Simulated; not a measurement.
# HfO2: what the settings do to the optical spectrum

Settings are changed, step by step, from a base run on HfO2.

Main program and level: unnamed code; DFT, PBE, plane-wave PAW, default files, scalar-relativistic, independent-particle optical response without local fields.

### Step 1. Starting point

It takes space group Fm-3m (No. 225, cubic). The conventional cell has a = 5.115 Å, b = 5.115 Å, c = 5.115 Å, α = 90.00°, β = 90.00°, γ = 90.00°. Nearest to Hf lie 8 O at 2.21 Å. Nearest to O lie 4 Hf at 2.21 Å. Farther neighbours and most contacts between anions are not listed.

### Step 2. Spectrum

With the density converged, the vertical transitions are summed over the zone.

input.yaml reads:

```yaml
crystal:
  lattice:
    - [0.0, 2.5575, 2.5575]
    - [2.5575, 0.0, 2.5575]
    - [2.5575, 2.5575, 0.0]
  atoms:
    - { symbol: Hf, position: [0.0, 0.0, 0.0] }
    - { symbol: O, position: [0.75, 0.75, 0.75] }
    - { symbol: O, position: [0.25, 0.25, 0.25] }
kpoints:
  mp_grid: { grid: [8, 8, 8] }
scf:
  occupations: { method: fixed }
hamiltonian:
  xc: pbe
  pseudopotentials: { kind: paw }
output:
  optics:
    e_range: [0, 14]
    de: 0.05
    sigma: 0.1
    nscf_kmesh: { grid: [8, 8, 8] }
    bands: { spectra_wanted_up_to: 14 }
```

Command:

```bash
dft run input.yaml --threads 4 --pin off --max-ram 8192MiB --backend cpu --events-out ev --progress --plain --runs-dir out
```

Numbers of over 12 decimals in the logs are rounded to 6 here.

Output:

```text
[...]
Crystal: 3 atoms, lattice volume = 33.456 Å³
Basis set: ecut = 420 eV, 645 PW (Γ)
Bands: 23, of which v1, the nominal top of the filled ones, is band 19 counted from 1 (18 counted from 0)
[...]
Space group: Fm-3m (ITA 225), of the structure as read, at distance tolerance 3.2e-5 Å
k-points: 29 of 512
[...]
preconditioner: auto → none  [insulator: Δε(μ)=3.739 eV  Ē_g=18.148 eV  n_scr=14 (ndim 8)  ℏωp=38.5 eV  f_vac=0.066  ε∞_Penn≈5.5]
[...]
SCF 1 converged in 9 iterations: F = -16861.407318 eV  dr2 = 8.81e-12
[...]
SCF converged after 9 iterations
Free energy (F): -16861.407318 eV
[...]
Fermi energy:    15.524900 eV
[...]
(head of the table of spectra)
# eps_inf(xx yy zz) = 5.493225 5.493225 5.493225
# eps_inf_bands = all
# eps_inf_summed_bands(xx yy zz) = 5.347204 5.347204 5.347204
# eps_inf_completed(xx yy zz) = 5.493225 5.493225 5.493225
# k_sum = mesh_cells
# eps2_relative_error = 0.0011
# eps_inf_relative_error = 0.0039
# f_sum_n_eff(xx yy zz) = 17.554003 17.554003 17.554003 of n_electrons = 38.000000
# f_sum_n_eff_momentum_only(xx yy zz) = 15.849833 15.849833 15.849833
# n_bands = 33
# n_bands_set_by = photon_energy
# valid_up_to_ev = 23.733735
# evaluated_top_ev = 89.400000
# all_electron_strengths = true
# band_completion = completed
# lanczos_steps = 8
# wanted_up_to_ev = 14.000000
# change_inside_cells = 0.0008 (estimated)
```

The job ended after 5.5 s (4 threads of Arm Neoverse V2, shared host; peak memory 0.67 GiB; 19 s of CPU time).

Numbers from this step:

* electronic dielectric constant ε∞, mean over x, y and z (by symmetry where fewer were run): 5.493
* absorption onset, first axis (α over 10⁴ cm⁻¹, or the direct gap if that lies higher): 4.352 eV
* main peak of Im epsilon, first axis: 9.102 eV
* least direct gap on the mesh: 3.720 eV
* bands summed: 33
* spectra valid up to: 23.73 eV
* program's estimate of the k-sum error in Im epsilon: 0.11 %
* electrons in the f-sum: 17.55

The Im ε, any direction by photon energy; read off at these points:

```tsv
photon energy (eV)	Im ε, any direction
3.750	1.2e-4
4.000	0.00350
4.250	0.0212
4.500	1.13
4.750	2.75
5.000	3.98
5.150	4.76
5.250	4.46
5.500	3.31
5.750	3.57
6.000	3.51
6.250	4.26
6.500	5.66
6.750	5.85
7.000	5.94
7.250	6.87
7.500	8.55
7.750	9.61
7.850	10.1
8.000	9.16
8.250	9.06
8.500	10.2
8.600	10.5
8.750	9.89
9.000	10.2
9.100	11.6
9.250	8.99
9.500	6.67
9.750	5.27
10.000	4.45
10.250	3.91
10.500	3.81
10.750	3.77
11.000	3.5
11.250	3.63
11.400	4.61
11.500	4.38
11.750	3.25
12.000	2.49
12.250	1.84
12.500	1.54
12.750	1.39
13.000	1.07
13.250	0.968
13.500	1.27
13.750	1.56
14.000	1.30
```

### Step 3. Scissors of 0.4 eV

The gap is opened by hand; the transitions move up and the static response falls.

input.yaml, as its differences from that of step 2:

```diff
@@ -21,2 +21,3 @@
     sigma: 0.1
+    scissors: 0.4
     nscf_kmesh: { grid: [8, 8, 8] }
```

Output:

```text
[...]
Crystal: 3 atoms, lattice volume = 33.456 Å³
Basis set: ecut = 420 eV, 645 PW (Γ)
Bands: 23, of which v1, the nominal top of the filled ones, is band 19 counted from 1 (18 counted from 0)
[...]
k-points: 29 of 512
[...]
SCF 1 converged in 9 iterations: F = -16861.407318 eV  dr2 = 8.81e-12
[...]
SCF converged after 9 iterations
Free energy (F): -16861.407318 eV
[...]
Fermi energy:    15.524900 eV
[...]
(head of the table of spectra)
# eps_inf(xx yy zz) = 5.297761 5.297761 5.297761
# eps_inf_bands = all
# eps_inf_summed_bands(xx yy zz) = 5.135390 5.135390 5.135390
# eps_inf_completed(xx yy zz) = 5.297761 5.297761 5.297761
# k_sum = mesh_cells
# eps2_relative_error = 0.0011
# eps_inf_relative_error = 0.0039
# f_sum_n_eff(xx yy zz) = 17.199429 17.199429 17.199429 of n_electrons = 38.000000
# f_sum_n_eff_momentum_only(xx yy zz) = 15.567404 15.567404 15.567404
# n_bands = 32
# n_bands_set_by = photon_energy
# valid_up_to_ev = 22.285203
# loss_band_truncation_warned_of = loss_summed_bands_xx loss_summed_bands_yy loss_summed_bands_zz
# evaluated_top_ev = 89.800000
# all_electron_strengths = true
# band_completion = completed
# lanczos_steps = 9
# wanted_up_to_ev = 14.000000
# change_inside_cells = 0.0012 (estimated)
```

Elapsed: 5.7 s, on 4 threads; peak memory 0.67 GiB; 20 s of CPU time.

Read-outs, printed or worked out from the files:

| Property | Result |
| --- | --- |
| electronic dielectric constant ε∞, mean over x, y and z (by symmetry where fewer were run) | 5.298 |
| absorption onset, first axis (α over 10⁴ cm⁻¹, or the direct gap if that lies higher) | 4.747 eV |
| main peak of Im epsilon, first axis | 9.502 eV |
| least direct gap on the mesh | 4.120 eV |
| bands summed | 32 |
| spectra valid up to | 22.29 eV |
| electrons in the f-sum | 17.20 |

The runs together. Table of Im ε by photon energy; read off at these points:

```tsv
photon energy (eV)	base run	scissors of 0.4 eV
3.750	1.2e-4	0
4.000	0.00350	0
4.250	0.0212	6.8e-4
4.500	1.13	0.00744
4.750	2.75	0.129
5.000	3.98	1.90
5.150	4.76	2.75
5.250	4.46	3.29
5.500	3.31	4.56
5.750	3.57	3.84
6.000	3.51	3.28
6.250	4.26	3.52
6.500	5.66	3.79
6.750	5.85	4.89
7.000	5.94	5.83
7.250	6.87	5.95
7.500	8.55	6.05
7.750	9.61	7.83
7.850	10.1	8.48
8.000	9.16	8.65
8.250	9.06	10.1
8.500	10.2	9.30
8.600	10.5	9.21
8.750	9.89	9.26
9.000	10.2	10.5
9.100	11.6	10.2
9.250	8.99	9.33
9.500	6.67	11.6
9.750	5.27	7.89
10.000	4.45	5.96
10.250	3.91	4.96
10.500	3.81	4.16
10.750	3.77	3.85
11.000	3.5	3.82
11.250	3.63	3.72
11.400	4.61	3.50
11.500	4.38	3.32
11.750	3.25	4.42
12.000	2.49	3.89
12.250	1.84	2.97
12.500	1.54	2.16
12.750	1.39	1.69
13.000	1.07	1.43
13.250	0.968	1.39
13.500	1.27	0.854
13.750	1.56	1.19
14.000	1.30	1.31
```

ε∞ goes from 5.49 to 5.30, the least direct gap goes from 3.72 to 4.12 eV, the onset goes from 4.35 to 4.75 eV and the main peak goes from 9.10 to 9.50 eV, at about the same cost.

### Step 4. Scissors of 0.8 eV

A scissors shift moves all empty bands up rigidly, as a cheap stand-in for the quasiparticle correction.

input.yaml, as its differences from that of step 3:

```diff
@@ -21,3 +21,3 @@
     sigma: 0.1
-    scissors: 0.4
+    scissors: 0.8
     nscf_kmesh: { grid: [8, 8, 8] }
```

Output:

```text
[...]
Crystal: 3 atoms, lattice volume = 33.456 Å³
Basis set: ecut = 420 eV, 645 PW (Γ)
Bands: 23, of which v1, the nominal top of the filled ones, is band 19 counted from 1 (18 counted from 0)
[...]
k-points: 29 of 512
[...]
SCF 1 converged in 9 iterations: F = -16861.407318 eV  dr2 = 8.81e-12
[...]
SCF converged after 9 iterations
Free energy (F): -16861.407318 eV
[...]
Fermi energy:    15.524900 eV
[...]
(head of the table of spectra)
# eps_inf(xx yy zz) = 5.120798 5.120798 5.120798
# eps_inf_bands = all
# eps_inf_summed_bands(xx yy zz) = 4.959865 4.959865 4.959865
# eps_inf_completed(xx yy zz) = 5.120798 5.120798 5.120798
# k_sum = mesh_cells
# eps2_relative_error = 0.0011
# eps_inf_relative_error = 0.0039
# f_sum_n_eff(xx yy zz) = 17.199429 17.199429 17.199429 of n_electrons = 38.000000
# f_sum_n_eff_momentum_only(xx yy zz) = 15.567404 15.567404 15.567404
# n_bands = 32
# n_bands_set_by = photon_energy
# valid_up_to_ev = 22.685203
[...]
# evaluated_top_ev = 90.200000
# all_electron_strengths = true
# band_completion = completed
# lanczos_steps = 9
# wanted_up_to_ev = 14.000000
# change_inside_cells = 0.0012 (estimated)
```

Run time: 5.7 s. Hardware: 4 threads; peak memory 0.67 GiB; 20 s of CPU time.

This step gave:

```
electronic dielectric constant ε∞, mean over x, y and z (by symmetry where fewer were run) : 5.121
absorption onset, first axis (α over 10⁴ cm⁻¹, or the direct gap if that lies higher)      : 5.141 eV
main peak of Im epsilon, first axis                                                        : 9.902 eV
least direct gap on the mesh                                                               : 4.520 eV
spectra valid up to                                                                        : 22.69 eV
```

The runs together. Table of Im ε by photon energy; read off at these points:

```tsv
photon energy (eV)	base run	scissors of 0.8 eV
3.50	0	0
4.00	0.00350	0
4.50	1.13	3.4e-5
5.00	3.98	0.0140
5.15	4.76	0.129
5.50	3.31	2.49
6.00	3.51	4.72
6.50	5.66	3.48
7.00	5.94	4.12
7.50	8.55	5.82
7.85	10.1	5.96
8.00	9.16	6.51
8.50	10.2	9.20
8.60	10.5	9.96
9.00	10.2	9.21
9.10	11.6	9.07
9.50	6.67	10.2
9.90	4.80	11.6
10.00	4.45	10.1
10.50	3.81	5.45
11.00	3.5	3.96
11.40	4.61	3.82
11.50	4.38	3.80
12.00	2.49	3.38
12.50	1.54	3.43
13.00	1.07	1.94
13.50	1.27	1.38
14.00	1.30	0.882
```

ε∞ goes from 5.49 to 5.12, the least direct gap goes from 3.72 to 4.52 eV, the onset goes from 4.35 to 5.14 eV and the main peak goes from 9.10 to 9.90 eV, at about the same cost.

### Step 5. Scissors of 1.2 eV

input.yaml, as its differences from that of step 4:

```diff
@@ -21,3 +21,3 @@
     sigma: 0.1
-    scissors: 0.8
+    scissors: 1.2
     nscf_kmesh: { grid: [8, 8, 8] }
```

Output:

```text
[...]
Crystal: 3 atoms, lattice volume = 33.456 Å³
Basis set: ecut = 420 eV, 645 PW (Γ)
Bands: 23, of which v1, the nominal top of the filled ones, is band 19 counted from 1 (18 counted from 0)
[...]
k-points: 29 of 512
[...]
SCF 1 converged in 9 iterations: F = -16861.407318 eV  dr2 = 8.81e-12
[...]
SCF converged after 9 iterations
Free energy (F): -16861.407318 eV
[...]
Fermi energy:    15.524900 eV
[...]
(head of the table of spectra)
# eps_inf(xx yy zz) = 4.959730 4.959730 4.959730
# eps_inf_bands = all
# eps_inf_summed_bands(xx yy zz) = 4.778072 4.778072 4.778072
# eps_inf_completed(xx yy zz) = 4.959730 4.959730 4.959730
# k_sum = mesh_cells
# eps2_relative_error = 0.0011
# eps_inf_relative_error = 0.0040
# f_sum_n_eff(xx yy zz) = 16.758573 16.758573 16.758573 of n_electrons = 38.000000
# f_sum_n_eff_momentum_only(xx yy zz) = 15.230307 15.230307 15.230307
# n_bands = 31
# n_bands_set_by = photon_energy
# valid_up_to_ev = 21.684966
# evaluated_top_ev = 88.900000
# all_electron_strengths = true
# band_completion = completed
# lanczos_steps = 9
# wanted_up_to_ev = 14.000000
# change_inside_cells = 0.0009 (estimated)
```

It took 5.6 s on 4 threads; peak memory 0.67 GiB; 20 s of CPU time.

Numbers from this step:

* electronic dielectric constant ε∞, mean over x, y and z (by symmetry where fewer were run): 4.960
* absorption onset, first axis (α over 10⁴ cm⁻¹, or the direct gap if that lies higher): 5.536 eV
* main peak of Im epsilon, first axis: 10.30 eV
* least direct gap on the mesh: 4.920 eV
* bands summed: 31
* spectra valid up to: 21.68 eV
* electrons in the f-sum: 16.76

The runs together. Table of Im ε by photon energy; read off at these points:

```tsv
photon energy (eV)	base run	scissors of 1.2 eV
3.750	1.2e-4	0
4.000	0.00350	0
4.250	0.0212	0
4.500	1.13	0
4.750	2.75	0
5.000	3.98	3.1e-4
5.150	4.76	0.00221
5.250	4.46	0.00522
5.500	3.31	0.0455
5.750	3.57	1.55
6.000	3.51	3.01
6.250	4.26	4.25
6.500	5.66	4.13
6.750	5.85	3.26
7.000	5.94	3.58
7.250	6.87	3.62
7.500	8.55	4.52
7.750	9.61	5.77
7.850	10.1	5.83
8.000	9.16	5.91
8.250	9.06	5.96
8.500	10.2	7.33
8.600	10.5	8.25
8.750	9.89	8.57
9.000	10.2	9.96
9.100	11.6	9.86
9.250	8.99	9.16
9.500	6.67	9.07
9.750	5.27	10.4
10.000	4.45	9.56
10.250	3.91	11.1
10.300	3.87	11.6
10.500	3.81	8.33
10.750	3.77	6.29
11.000	3.5	5.12
11.250	3.63	4.30
11.400	4.61	3.96
11.500	4.38	3.87
11.750	3.25	3.81
12.000	2.49	3.74
12.250	1.84	3.40
12.500	1.54	4.03
12.750	1.39	4.14
13.000	1.07	3.10
13.250	0.968	2.31
13.500	1.27	1.76
13.750	1.56	1.48
14.000	1.30	1.39
```

ε∞ goes from 5.49 to 4.96, the least direct gap goes from 3.72 to 4.92 eV, the onset goes from 4.35 to 5.54 eV and the main peak goes from 9.10 to 10.3 eV, at about the same cost.

### Step 6. Scissors of 1.6 eV

input.yaml, as its differences from that of step 5:

```diff
@@ -21,3 +21,3 @@
     sigma: 0.1
-    scissors: 1.2
+    scissors: 1.6
     nscf_kmesh: { grid: [8, 8, 8] }
```

Output:

```text
[...]
Crystal: 3 atoms, lattice volume = 33.456 Å³
Basis set: ecut = 420 eV, 645 PW (Γ)
Bands: 23, of which v1, the nominal top of the filled ones, is band 19 counted from 1 (18 counted from 0)
[...]
k-points: 29 of 512
[...]
SCF 1 converged in 9 iterations: F = -16861.407318 eV  dr2 = 8.81e-12
[...]
SCF converged after 9 iterations
Free energy (F): -16861.407318 eV
[...]
Fermi energy:    15.524900 eV
[...]
(head of the table of spectra)
# eps_inf(xx yy zz) = 4.812704 4.812704 4.812704
# eps_inf_bands = all
# eps_inf_summed_bands(xx yy zz) = 4.632590 4.632590 4.632590
# eps_inf_completed(xx yy zz) = 4.812704 4.812704 4.812704
# k_sum = mesh_cells
# eps2_relative_error = 0.0011
# eps_inf_relative_error = 0.0042
# f_sum_n_eff(xx yy zz) = 16.758573 16.758573 16.758573 of n_electrons = 38.000000
# f_sum_n_eff_momentum_only(xx yy zz) = 15.230307 15.230307 15.230307
# n_bands = 31
# n_bands_set_by = photon_energy
# valid_up_to_ev = 22.084966
[...]
# evaluated_top_ev = 89.300000
# all_electron_strengths = true
# band_completion = completed
# lanczos_steps = 8
# wanted_up_to_ev = 14.000000
# change_inside_cells = 0.0007 (estimated)
```

It took 5.5 s on 4 threads; peak memory 0.66 GiB; 19 s of CPU time.

This step gave:

* electronic dielectric constant ε∞, mean over x, y and z (by symmetry where fewer were run): 4.813
* absorption onset, first axis (α over 10⁴ cm⁻¹, or the direct gap if that lies higher): 5.931 eV
* main peak of Im epsilon, first axis: 10.70 eV
* least direct gap on the mesh: 5.320 eV
* spectra valid up to: 22.08 eV

The runs together. Im ε against photon energy; read off at these points:

```tsv
photon energy (eV)	base run	scissors of 1.6 eV
3.50	0	0
4.00	0.00350	0
4.50	1.13	0
5.00	3.98	0
5.15	4.76	0
5.50	3.31	0.00129
6.00	3.51	0.336
6.50	5.66	3.55
7.00	5.94	3.60
7.50	8.55	3.46
7.85	10.1	4.26
8.00	9.16	5.25
8.50	10.2	5.96
8.60	10.5	5.94
9.00	10.2	8.25
9.10	11.6	8.55
9.50	6.67	9.86
10.00	4.45	9.54
10.50	3.81	9.29
10.70	3.80	11.6
11.00	3.5	7.49
11.40	4.61	5.12
11.50	4.38	4.80
12.00	2.49	3.83
12.50	1.54	3.68
13.00	1.07	4.61
13.50	1.27	2.83
14.00	1.30	1.63
```

ε∞ goes from 5.49 to 4.81, the least direct gap goes from 3.72 to 5.32 eV, the onset goes from 4.35 to 5.93 eV and the main peak goes from 9.10 to 10.7 eV, at about the same cost.

### Step 7. Scissors of 2 eV

input.yaml, as its differences from that of step 6:

```diff
@@ -21,3 +21,3 @@
     sigma: 0.1
-    scissors: 1.6
+    scissors: 2.0
     nscf_kmesh: { grid: [8, 8, 8] }
```

Output:

```text
[...]
Crystal: 3 atoms, lattice volume = 33.456 Å³
Basis set: ecut = 420 eV, 645 PW (Γ)
Bands: 23, of which v1, the nominal top of the filled ones, is band 19 counted from 1 (18 counted from 0)
[...]
k-points: 29 of 512
[...]
SCF 1 converged in 9 iterations: F = -16861.407318 eV  dr2 = 8.81e-12
[...]
SCF converged after 9 iterations
Free energy (F): -16861.407318 eV
[...]
Fermi energy:    15.524900 eV
[...]
(head of the table of spectra)
# eps_inf(xx yy zz) = 4.677286 4.677286 4.677286
# eps_inf_bands = all
# eps_inf_summed_bands(xx yy zz) = 4.499032 4.499032 4.499032
# eps_inf_completed(xx yy zz) = 4.677286 4.677286 4.677286
# k_sum = mesh_cells
# eps2_relative_error = 0.0011
# eps_inf_relative_error = 0.0047
# f_sum_n_eff(xx yy zz) = 16.758573 16.758573 16.758573 of n_electrons = 38.000000
# f_sum_n_eff_momentum_only(xx yy zz) = 15.230307 15.230307 15.230307
# n_bands = 31
# n_bands_set_by = photon_energy
# valid_up_to_ev = 22.484966
[...]
# evaluated_top_ev = 89.700000
# all_electron_strengths = true
# band_completion = completed
# lanczos_steps = 7
# wanted_up_to_ev = 14.000000
# change_inside_cells = 0.0004 (estimated)
```

Run time: 5.3 s. Hardware: 4 threads; peak memory 0.66 GiB; 19 s of CPU time.

This step gave:

```
electronic dielectric constant ε∞, mean over x, y and z (by symmetry where fewer were run) : 4.677
absorption onset, first axis (α over 10⁴ cm⁻¹, or the direct gap if that lies higher)      : 6.327 eV
main peak of Im epsilon, first axis                                                        : 11.10 eV
least direct gap on the mesh                                                               : 5.720 eV
spectra valid up to                                                                        : 22.48 eV
```

The runs together. Table of Im ε by photon energy; read off at these points:

```tsv
photon energy (eV)	base run	scissors of 2 eV
3.50	0	0
4.00	0.00350	0
4.50	1.13	0
5.00	3.98	0
5.15	4.76	0
5.50	3.31	0
6.00	3.51	0.00349
6.50	5.66	1.13
7.00	5.94	3.98
7.50	8.55	3.31
7.85	10.1	3.52
8.00	9.16	3.51
8.50	10.2	5.66
8.60	10.5	5.83
9.00	10.2	5.94
9.10	11.6	6.05
9.50	6.67	8.55
10.00	4.45	9.16
10.50	3.81	10.2
11.00	3.5	10.2
11.10	3.32	11.6
11.40	4.61	7.49
11.50	4.38	6.67
12.00	2.49	4.45
12.50	1.54	3.81
13.00	1.07	3.50
13.50	1.27	4.38
14.00	1.30	2.49
```

ε∞ goes from 5.49 to 4.68, the least direct gap goes from 3.72 to 5.72 eV, the onset goes from 4.35 to 6.33 eV and the main peak goes from 9.10 to 11.1 eV, at about the same cost.

### Step 8. Runs side by side

Times are for 4 threads of Arm Neoverse V2, shared host. The series side by side:

```tsv
no.	run	least direct gap on the mesh (eV)	absorption onset, first axis (α over 10⁴ cm⁻¹, or the direct gap if that lies higher) (eV)	electronic dielectric constant ε∞, mean over x, y and z (by symmetry where fewer were run)	main peak of Im epsilon, first axis (eV)	time	memory (GiB)
1	spectrum	3.720	4.352	5.493	9.102	5.5 s	0.67
2	scissors of 0.4 eV	4.120	4.747	5.298	9.502	5.7 s	0.67
3	scissors of 0.8 eV	4.520	5.141	5.121	9.902	5.7 s	0.67
4	scissors of 1.2 eV	4.920	5.536	4.960	10.30	5.6 s	0.67
5	scissors of 1.6 eV	5.320	5.931	4.813	10.70	5.5 s	0.66
6	scissors of 2 eV	5.720	6.327	4.677	11.10	5.3 s	0.66
```

### Step 9. Results

| Quantity | Value |
| --- | --- |
| electronic dielectric constant ε∞, mean over x, y and z (by symmetry where fewer were run) (independent particles) | 5.49 |
| absorption onset, first axis (α over 10⁴ cm⁻¹, or the direct gap if that lies higher) | 4.35 eV |
| main peak of Im epsilon, first axis | 9.10 eV |

ε∞ moves most in “scissors of 2 eV” (-15 %), “scissors of 1.6 eV” (-12 %) and “scissors of 1.2 eV” (-10 %). The absorption coefficient passes 10⁴ cm⁻¹ only at 4.35 eV, 0.63 eV above the least direct gap: the lowest transitions are weak or forbidden for this polarisation, or few states take part. Across the runs of step 8 the least direct gap on the mesh runs from 3.72 eV (spectrum) to 5.72 eV (scissors of 2 eV). Excitons and phonon-assisted transitions are missing, and so are local fields; PBE gaps are as a rule too small, which pulls the onset down and ε∞ up. In the base run ε includes the program's bounded estimate of what the bands above those summed add. Spin-orbit coupling is left out although heavy atoms are present.

[Logs are printed without paths, hosts, clocks, repeated set-up lines and the standing remarks that a program may print on its own settings, such as how far it seeks lower states.]

[Hosts, paths, dates, database ids (printed as entryN), source tags and the programs' standing remarks are cut or masked in the printed files.]
